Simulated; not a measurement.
# How well the gap of CdGa2Se4 (I-4) can be computed

Aim: a best estimate of the quasiparticle gap of CdGa2Se4 (I-4), with each correction and its cost laid out.

Main program and level: unnamed code; density functionals, hybrids, G0W0, plane waves, PAW.

Most raw output is cut from this account.

In doubt: masses and optical values from hybrid runs of this build are listed as unsure (step 9), which bears on the screening that GW takes from such a start.

### Step 1. The starting structure

Symmetry: I-4, No. 82, tetragonal system. Conventional cell: a = 5.743 Å, b = 5.743 Å, c = 10.730 Å, α = 90.00°, β = 90.00°, γ = 90.00°. Nearest to Cd lie 4 Se at 2.62 Å. Ga has 4 Se at 2.41 Å nearest. Nearest to Ga lie 4 Se at 2.41 Å. Nearest to Se lie 2 Ga at 2.41 Å and 1 Cd at 2.62 Å. Farther neighbours and most contacts between anions are not listed.

As a file:

```cif
data_structure
_symmetry_space_group_name_H-M 'P 1'
_symmetry_Int_Tables_number 1
_cell_length_a 6.7286
_cell_length_b 6.7286
_cell_length_c 6.7286
_cell_angle_alpha 129.476
_cell_angle_beta 129.476
_cell_angle_gamma 74.246
_cell_volume 176.95
loop_
_atom_site_label
_atom_site_type_symbol
_atom_site_fract_x
_atom_site_fract_y
_atom_site_fract_z
_atom_site_occupancy
Cd1 Cd 0.00000 0.00000 0.00000 1
Ga2 Ga 0.75000 0.25000 0.50000 1
Ga3 Ga 0.50000 0.50000 0.00000 1
Se4 Se 0.39682 0.41272 0.53212 1
Se5 Se 0.58728 0.11940 0.98410 1
Se6 Se 0.88060 0.86470 0.46788 1
Se7 Se 0.13530 0.60318 0.01590 1
```

Geometry: measured cell, ions relaxed with LDA. The runs that relaxed it are not among those shown.

### Step 2. LDA bands

Levels along a band path, at the cheap level, show where the edges lie and whether the meshes to come will hold them.

This step: DFT, LDA, plane waves, PAW; PAW set soft_1.

input.yaml reads:

```yaml
crystal:
  lattice:
    - [-2.8715, 2.8715, 5.365]
    - [2.8715, -2.8715, 5.365]
    - [2.8715, 2.8715, -5.365]
  atoms:
    - { symbol: Cd, position: [0.0, 0.0, 0.0] }
    - { symbol: Ga, position: [0.75, 0.25, 0.5] }
    - { symbol: Ga, position: [0.5, 0.5, 0.0] }
    - { symbol: Se, position: [0.3968223944, 0.4127217193, 0.5321185268] }
    - { symbol: Se, position: [0.5872782807, 0.1193968075, -0.0158993249] }
    - { symbol: Se, position: [0.8806031925, 0.8647038676, 0.4678814732] }
    - { symbol: Se, position: [0.1352961324, 0.6031776056, 1.0158993249] }
kpoints:
  mp_grid: { grid: [6, 6, 6] }
  band_path:
    path:
      - [[0.0, 0.0, 0.0], [0.0, 0.0, 0.5], [0.25, 0.25, 0.25], [0.0, 0.5, 0.0], [0.0, 0.0, 0.0], [0.5, 0.5, -0.5], [0.32161734, 0.67838266, -0.32161734]]
      - [[-0.32161734, 0.32161734, 0.32161734], [0.0, 0.0, 0.0]]
      - [[0.0, 0.0, 0.5], [-0.14323468, 0.14323468, 0.5]]
      - [[0.5, 0.5, -0.14323468], [0.5, 0.5, -0.5]]
    npoints: 10
hamiltonian:
  xc: lda
  pseudopotentials: { kind: paw, paw: { folder: soft_1 }, xc_functional: pbe }
scf:
  occupations: { method: fermi_dirac, width: 0.02 }
  n_extra_bands: 6
output:
  eigenvalues: true
```

On the command line:

```sh
> dft run input.yaml --threads 24 --pin off --max-ram 82944MiB --backend cuda --events-out ev --progress --plain --runs-dir out --devices 1 --max-vram 78GiB
```

Elapsed: 1.8 s, on 1 × NVIDIA GB200 (shared by 2 runs) with 24 threads of Arm Neoverse V2, shared host; peak memory 0.98 GiB; 9.8 s of CPU time.

This step gave:

```yaml
filled_bands: 55
gap: 1.287 eV
valence_top_at: Γ
conduction_bottom_at: Γ
least_direct_gap: 1.287 eV
```

The gap is direct, at Γ.

Electronic bands along the path, in eV, zero at the top of the highest nominally filled band:

| point | band 52 | band 53 | band 54 | band 55 | band 56 | band 57 | band 58 | band 59 |
| --- | --- | --- | --- | --- | --- | --- | --- | --- |
| Γ | -1.79 | -0.14 | 0.00 | 0.00 | 1.29 | 2.87 | 2.94 | 4.87 |
| halfway | -1.36 | -1.06 | -0.65 | -0.17 | 2.78 | 3.00 | 3.74 | 4.45 |
| X | -0.90 | -0.71 | -0.45 | -0.36 | 2.01 | 2.36 | 3.68 | 4.60 |
| halfway | -0.91 | -0.69 | -0.63 | -0.48 | 2.27 | 2.48 | 3.43 | 4.61 |
| P | -0.88 | -0.86 | -0.66 | -0.60 | 2.61 | 2.79 | 2.92 | 4.60 |
| halfway | -1.24 | -0.99 | -0.70 | -0.47 | 2.74 | 3.10 | 3.53 | 4.75 |
| N | -1.46 | -1.06 | -0.96 | -0.37 | 3.23 | 3.50 | 4.03 | 4.50 |
| halfway | -1.48 | -1.24 | -0.42 | -0.17 | 2.56 | 3.34 | 3.63 | 3.89 |
| Γ | -1.79 | -0.14 | 0.00 | 0.00 | 1.29 | 2.87 | 2.94 | 4.87 |
| halfway | -1.57 | -1.06 | -0.42 | -0.42 | 2.34 | 2.82 | 3.48 | 3.57 |
| M | -1.33 | -1.33 | -0.85 | -0.85 | 2.47 | 2.62 | 2.90 | 2.90 |
| halfway | -1.47 | -1.08 | -0.94 | -0.66 | 2.60 | 2.85 | 3.10 | 3.38 |
| S | -1.48 | -1.37 | -0.59 | -0.40 | 2.87 | 3.36 | 3.48 | 3.97 |
| jump to S0 | -1.48 | -1.37 | -0.59 | -0.40 | 2.87 | 3.36 | 3.48 | 3.97 |
| halfway | -1.43 | -1.15 | -0.60 | -0.29 | 2.86 | 3.63 | 3.76 | 4.04 |
| Γ | -1.79 | -0.14 | 0.00 | 0.00 | 1.29 | 2.87 | 2.94 | 4.87 |
| jump to X | -0.90 | -0.71 | -0.45 | -0.36 | 2.01 | 2.36 | 3.68 | 4.60 |
| halfway | -0.92 | -0.72 | -0.54 | -0.37 | 2.10 | 2.45 | 3.80 | 4.70 |
| R | -0.98 | -0.77 | -0.69 | -0.45 | 2.36 | 2.68 | 3.90 | 4.71 |
| jump to G | -0.98 | -0.77 | -0.69 | -0.45 | 2.36 | 2.68 | 3.90 | 4.71 |
| halfway | -1.23 | -1.00 | -0.85 | -0.77 | 2.77 | 2.96 | 3.38 | 3.52 |
| M | -1.33 | -1.33 | -0.85 | -0.85 | 2.47 | 2.62 | 2.90 | 2.90 |

### Step 3. LDA+SOC

The many-body steps leave out spin-orbit coupling, so its effect is taken from a two-component run, with twice the bands.

This step: DFT, LDA with spin-orbit coupling, plane waves, PAW; PAW set soft_1.

input.yaml, the sections that differ from step 2:

```yaml
kpoints:
  mp_grid: { grid: [6, 6, 6] }
  band_path:
    path:
      - [0.0, 0.0, 0.0]
      - [0.0, 0.0, 0.5]
      - [0.25, 0.25, 0.25]
      - [0.0, 0.5, 0.0]
      - [0.5, 0.5, -0.5]
      - [0.32161734, 0.67838266, -0.32161734]
      - [-0.32161734, 0.32161734, 0.32161734]
      - [-0.14323468, 0.14323468, 0.5]
    npoints: 1
hamiltonian:
  xc: lda
  pseudopotentials: { kind: paw_fr, paw: { folder: soft_1 }, xc_functional: pbe }
scf:
  occupations: { method: fermi_dirac, width: 0.02 }
  n_extra_bands: 12
magnetization:
  noncollinear: true
  spin_orbit: true
# crystal, output: as in step 2
```

Wall time 3.3 s (1 × NVIDIA GB200 (shared by 2 runs) with 24 threads); peak memory 1.4 GiB; 32 s of CPU time.

This step gave:

- gap: 1.150 eV
- valence top at: Γ
- conduction bottom at: Γ
- least direct gap: 1.150 eV

The gap stands −0.14 eV against LDA.

### Step 4. HSE06

The screened hybrid is the usual rung above semilocal functionals: a quarter of exact exchange, cut off beyond a few ångström.

This step: DFT, HSE06, plane waves, PAW; PAW set soft_1.

input.yaml, as its differences from that of step 3:

```diff
@@ -14,3 +14,3 @@
 kpoints:
-  mp_grid: { grid: [6, 6, 6] }
+  mp_grid: { grid: [4, 4, 4] }
   band_path:
@@ -27,10 +27,7 @@
 hamiltonian:
-  xc: lda
-  pseudopotentials: { kind: paw_fr, paw: { folder: soft_1 }, xc_functional: pbe }
+  xc: hse06
+  pseudopotentials: { kind: paw, paw: { folder: soft_1 } }
 scf:
-  occupations: { method: fermi_dirac, width: 0.02 }
-  n_extra_bands: 12
-magnetization:
-  noncollinear: true
-  spin_orbit: true
+  occupations: { method: fixed }
+  n_extra_bands: 6
 output:
```

The job ended after 9.9 s (1 × NVIDIA GB200 (shared by 2 runs) with 24 threads; peak memory 1.5 GiB; 88 s of CPU time).

Numbers from this step:

* gap: 2.460 eV
* valence top at: Γ
* conduction bottom at: Γ
* least direct gap: 2.460 eV

The gap stands +1.17 eV against LDA.

### Step 5. Dielectric tensor

The response to a uniform field gives ε∞, a yardstick for the screening that GW builds on its mesh.

This step: dielectric response by perturbation theory, LDA, plane waves, PAW; PAW set soft_1.

input.yaml reads:

```yaml
crystal:
  lattice:
    - [-2.8715, 2.8715, 5.365]
    - [2.8715, -2.8715, 5.365]
    - [2.8715, 2.8715, -5.365]
  atoms:
    - { symbol: Cd, position: [0.0, 0.0, 0.0] }
    - { symbol: Ga, position: [0.75, 0.25, 0.5] }
    - { symbol: Ga, position: [0.5, 0.5, 0.0] }
    - { symbol: Se, position: [0.3968223944, 0.4127217193, 0.5321185268] }
    - { symbol: Se, position: [0.5872782807, 0.1193968075, -0.0158993249] }
    - { symbol: Se, position: [0.8806031925, 0.8647038676, 0.4678814732] }
    - { symbol: Se, position: [0.1352961324, 0.6031776056, 1.0158993249] }
kpoints:
  mp_grid: { grid: [6, 6, 6] }
hamiltonian:
  xc: lda
  pseudopotentials: { kind: paw, paw: { folder: soft_1 }, xc_functional: pbe }
scf:
  occupations: { method: fixed }
dielectric: {}
```

It took 19 s on 1 × NVIDIA GB200 (shared by 2 runs) with 24 threads; peak memory 5.1 GiB; 4.2 min of CPU time.

This step gave:

```
stated error of ε∞ : 0.038
```

One over ε∞ averages 0.13, well under the quarter of exact exchange in PBE0, which by this rule of thumb may open the gap too far.

High-frequency dielectric tensor:

```
7.85 0.00 0.00
0.00 7.85 0.00
0.00 0.00 7.85
```

### Step 6. G0W0, 4×4×4 mesh, 159 empty bands, screening to 54 eV, PAW set soft_1 files

G0W0 replaces the xc potential by the self-energy, built once from these orbitals. Only a window of levels is corrected, while the sums run over the empty bands that the input names. This step takes PAW set soft_1 files.

This step: G0W0 on LDA, plane waves, PAW; PAW set soft_1.

input.yaml, as its differences from that of step 5:

```diff
@@ -14,3 +14,3 @@
 kpoints:
-  mp_grid: { grid: [6, 6, 6] }
+  mp_grid: { grid: [4, 4, 4] }
 hamiltonian:
@@ -20,2 +20,7 @@
   occupations: { method: fixed }
-dielectric: {}
+gw:
+  n_empty_bands: 159
+  ecut_chi: 54
+  qp_bands: [v2, c2]
+  qp_kpoints: band_edges
+  screening: { model: contour_deformation }
```

The job ended after 8.5 s (1 × NVIDIA GB200 (shared by 2 runs) with 24 threads; peak memory 1.5 GiB).

Numbers from this step:

* bands summed: 214
* RPA ε∞ on this mesh (eigenvalues): 8.057, 8.369, 8.369
* plane waves in the screening matrix: 155
* G0W0 gap on the mesh: 2.283 eV
* k of the valence top: 0, 0, 0
* k of the conduction bottom: 0, 0, 0
* starting gap on the mesh: 1.287 eV
* least direct G0W0 gap on the computed points: 2.283 eV

The gap on the mesh goes from 1.29 eV to 2.28 eV, a correction of +1.00 eV. Between the two edge states, bare exchange in place of the xc potential would open the gap by 6.10 eV, and correlation takes back 5.10 eV.

### Step 7. G0W0, 4×4×4 mesh, 450 empty bands, screening to 108 eV, PAW set soft_1 files

Another rung: the empty bands reach about as high as the screening cutoff, so the two stay in balance.

input.yaml, as its differences from that of step 6:

```diff
@@ -21,4 +21,4 @@
 gw:
-  n_empty_bands: 159
-  ecut_chi: 54
+  n_empty_bands: 450
+  ecut_chi: 108
   qp_bands: [v2, c2]
```

It took 26 s on 1 × NVIDIA GB200 (shared by 2 runs) with 24 threads; peak memory 2.3 GiB; 78 s of CPU time.

Numbers from this step:

* bands summed: 505
* RPA ε∞ on this mesh (eigenvalues): 7.954, 8.292, 8.292
* plane waves in the screening matrix: 437
* G0W0 gap on the mesh: 2.346 eV
* k of the valence top: 0, 0, 0
* k of the conduction bottom: 0, 0, 0
* starting gap on the mesh: 1.287 eV
* least direct G0W0 gap on the computed points: 2.346 eV

Against the run with 4×4×4 mesh, 159 empty bands, screening to 54 eV, PAW set soft_1 files, the gap moves by +0.06 eV.

### Step 8. G0W0, 4×4×4 mesh, 970 empty bands, screening to 180 eV, PAW set soft_1 files

input.yaml, as its differences from that of step 7:

```diff
@@ -21,4 +21,4 @@
 gw:
-  n_empty_bands: 450
-  ecut_chi: 108
+  n_empty_bands: 970
+  ecut_chi: 180.0
   qp_bands: [v2, c2]
```

The job ended after 1.9 min (1 × NVIDIA GB200 (shared by 2 runs) with 24 threads; peak memory 4.6 GiB).

Numbers from this step:

```
bands summed                                 : 1025
RPA ε∞ on this mesh (eigenvalues)            : 7.954, 8.291, 8.291
plane waves in the screening matrix          : 975
q-points in the mesh                         : 64
G0W0 gap on the mesh                         : 2.353 eV
k of the valence top                         : 0, 0, 0
k of the conduction bottom                   : 0, 0, 0
starting gap on the mesh                     : 1.287 eV
Z at the valence top                         : 0.7569
Z at the conduction bottom                   : 0.7854
least direct G0W0 gap on the computed points : 2.353 eV
```

Against the run with 4×4×4 mesh, 450 empty bands, screening to 108 eV, PAW set soft_1 files, the gap moves by +0.006 eV.

Limits: finite bands, cutoff and mesh; no spin-orbit coupling. v1 is the top filled band, c1 the lowest empty one. The levels before and after the correction (eV, zero at the valence-band top of each column):

|  | conduction bottom | valence top |
| --- | --- | --- |
| Kohn-Sham | 1.29 | 0.00 |
| G0W0 | 2.35 | 0.00 |

|  | level | occupation | energy (eV) |
| --- | --- | --- | --- |
| Kohn-Sham | Γ v2-v1 | 2 | 0.000 |
| Kohn-Sham | Γ c1 | 0 | 1.287 |
| Kohn-Sham | Γ c2 | 0 | 2.874 |
| G0W0 | Γ v2-v1 | 2 | 0.000 |
| G0W0 | Γ c1 | 0 | 2.353 |
| G0W0 | Γ c2 | 0 | 3.930 |

How the two edges are built up, in eV (the quasiparticle level is the starting level plus Σx plus Σc less Vxc):

| run | edge | start | Σx | Σc | Vxc | Z | QP |
| --- | --- | --- | --- | --- | --- | --- | --- |
| 214 bands | valence top | 6.45 | -18.65 | 1.99 | -16.62 | 0.76 | 6.41 |
| 214 bands | conduction bottom | 7.73 | -10.34 | -3.11 | -14.41 | 0.79 | 8.69 |
| 505 bands | valence top | 6.45 | -18.65 | 1.62 | -16.62 | 0.76 | 6.04 |
| 505 bands | conduction bottom | 7.73 | -10.34 | -3.42 | -14.41 | 0.79 | 8.38 |
| 1025 bands | valence top | 6.45 | -18.65 | 1.44 | -16.62 | 0.76 | 5.86 |
| 1025 bands | conduction bottom | 7.73 | -10.34 | -3.59 | -14.41 | 0.79 | 8.21 |

### Step 9. G0W0@HSE06, 4×4×4 mesh, 450 empty bands, screening to 108 eV, PAW set soft_1 files

The same correction from a different start measures what one shot leaves open. Bands and cutoff differ from the step before, so it is read against an earlier run that matches them.

This step: G0W0 on HSE06, plane waves, PAW; PAW set soft_1.

input.yaml, as its differences from that of step 8:

```diff
@@ -16,4 +16,4 @@
 hamiltonian:
-  xc: lda
-  pseudopotentials: { kind: paw, paw: { folder: soft_1 }, xc_functional: pbe }
+  xc: hse06
+  pseudopotentials: { kind: paw, paw: { folder: soft_1 } }
 scf:
@@ -21,4 +21,4 @@
 gw:
-  n_empty_bands: 970
-  ecut_chi: 180.0
+  n_empty_bands: 450
+  ecut_chi: 108
   qp_bands: [v2, c2]
```

The job ended after 53 s (1 × NVIDIA GB200 (shared by 2 runs) with 24 threads; peak memory 2.7 GiB; 2.5 min of CPU time).

This step gave:

* bands summed: 505
* RPA ε∞ on this mesh (eigenvalues): 5.482, 5.492, 5.492
* plane waves in the screening matrix: 437
* G0W0 gap on the mesh: 2.943 eV
* k of the valence top: 0, 0, 0
* k of the conduction bottom: 0, 0, 0
* starting gap on the mesh: 2.460 eV
* least direct G0W0 gap on the computed points: 2.943 eV

Against the run with 4×4×4 mesh, 450 empty bands, screening to 108 eV, PAW set soft_1 files on LDA, the gap moves by +0.60 eV, while the start moved by +1.17 eV.

### Step 10. G0W0@LDA, 4×4×4 mesh, 450 empty bands, screening to 108 eV, plasmon pole, PAW set soft_1 files

A plasmon pole stands in for the full frequency dependence of the screening; this run shows what that costs in accuracy.

This step: G0W0 on LDA, plane waves, PAW; PAW set soft_1.

input.yaml, as its differences from that of step 9:

```diff
@@ -16,4 +16,4 @@
 hamiltonian:
-  xc: hse06
-  pseudopotentials: { kind: paw, paw: { folder: soft_1 } }
+  xc: lda
+  pseudopotentials: { kind: paw, paw: { folder: soft_1 }, xc_functional: pbe }
 scf:
@@ -25,2 +25,2 @@
   qp_kpoints: band_edges
-  screening: { model: contour_deformation }
+  screening: { model: godby_needs }
```

Elapsed: 17 s, on 1 × NVIDIA GB200 (shared by 2 runs) with 24 threads; peak memory 3.1 GiB.

Numbers from this step:

```
bands summed                                 : 505
plasmon-pole fit frequency                   : 29.28 eV
RPA ε∞ on this mesh (eigenvalues)            : 7.954, 8.292, 8.292
plane waves in the screening matrix          : 437
G0W0 gap on the mesh                         : 2.386 eV
k of the valence top                         : 0, 0, 0
k of the conduction bottom                   : 0, 0, 0
starting gap on the mesh                     : 1.287 eV
least direct G0W0 gap on the computed points : 2.386 eV
```

Against the run with 4×4×4 mesh, 450 empty bands, screening to 108 eV, PAW set soft_1 files, the gap moves by +0.04 eV.

### Step 11. The ladder

Times are wall times on 1 × NVIDIA GB200 (shared by 2 runs) with 24 threads of Arm Neoverse V2, shared host, good to a factor of about two. G0W0 rows are gaps on the mesh, lowered by the amount that the mesh misses the start's edges, a rough step that assumes the same correction there.

| level | gap (eV) | least direct gap (eV) | time |
| --- | --- | --- | --- |
| LDA | 1.29 | 1.29 | 1.8 s |
| LDA+SOC | 1.15 | 1.15 | 3.3 s |
| HSE06 | 2.46 | 2.46 | 9.9 s |
| G0W0@LDA (159 empty bands) | 2.28 | - | 8.5 s |
| G0W0@LDA (450 empty bands) | 2.35 | - | 26 s |
| G0W0@LDA (970 empty bands) | 2.35 | - | 1.9 min |
| G0W0@HSE06 (450 empty bands) | 2.94 | - | 53 s |
| G0W0@LDA (450 empty bands, plasmon pole) | 2.39 | - | 17 s |

### Step 12. Adding up the best estimate

| term | eV | running total (eV) |
| --- | --- | --- |
| G0W0 on the mesh, top rung | 2.353 | 2.353 |
| to the limit, by a line in one over the bands through the two top rungs | +0.006 | 2.359 |
| spin-orbit change, from LDA | −0.137 | 2.222 |

Changes that are not added in, each against a run with equal bands and cutoff:

| change | eV |
| --- | --- |
| start HSE06 | +0.60 |
| plasmon pole in place of full frequency | +0.04 |

### Step 13. Summary of results

```yaml
lda_gap: 1.29 eV, direct
hse06: 2.46 eV
g0w0_top_rung_on_the_mesh: 2.35 eV
best_estimate_g0w0_lda_with_spin_orbit_change: 2.22 eV
gw_settings_of_the_top_rung: 4×4×4 mesh, 970 empty bands, screening to 180 eV, PAW set soft_1 files
known_limits: one-shot GW, static lattice; one k mesh, untested
```

What this shows: The best estimate for G0W0@LDA is 2.22 eV, direct on the mesh, against 1.15 eV at the start (both with spin-orbit coupling). The pair of rungs below gives a limit +0.03 eV away. Of the changes left open the largest, +0.60 eV, comes from starting at HSE06. Among the functionals HSE06 comes nearest: +0.10 eV from the estimate without its spin-orbit term (2.36 eV). The RPA ε∞ on the GW mesh averages 8.2 against 7.8 from perturbation theory, which takes a denser mesh of its own and holds the xc response as well. All runs took 4.2 min, 87 % of it in G0W0.

[Paths, hosts, dates, memory and timing lines, banners, echoed tables and standing remarks are left out of the program output.]

[Logs are printed without paths, hosts, clocks, repeated set-up lines and the standing remarks that a program may print on its own settings, such as how far it seeks lower states.]

[Runs of the session that timed out or met a known fault of the program may be left out.]

[Cells called generated may have been cut or substituted from an entry of the Crystallography Open Database or the Materials Project.]

[Hosts, paths, dates, database ids (printed as entryN), source tags and the programs' standing remarks are cut or masked in the printed files.]
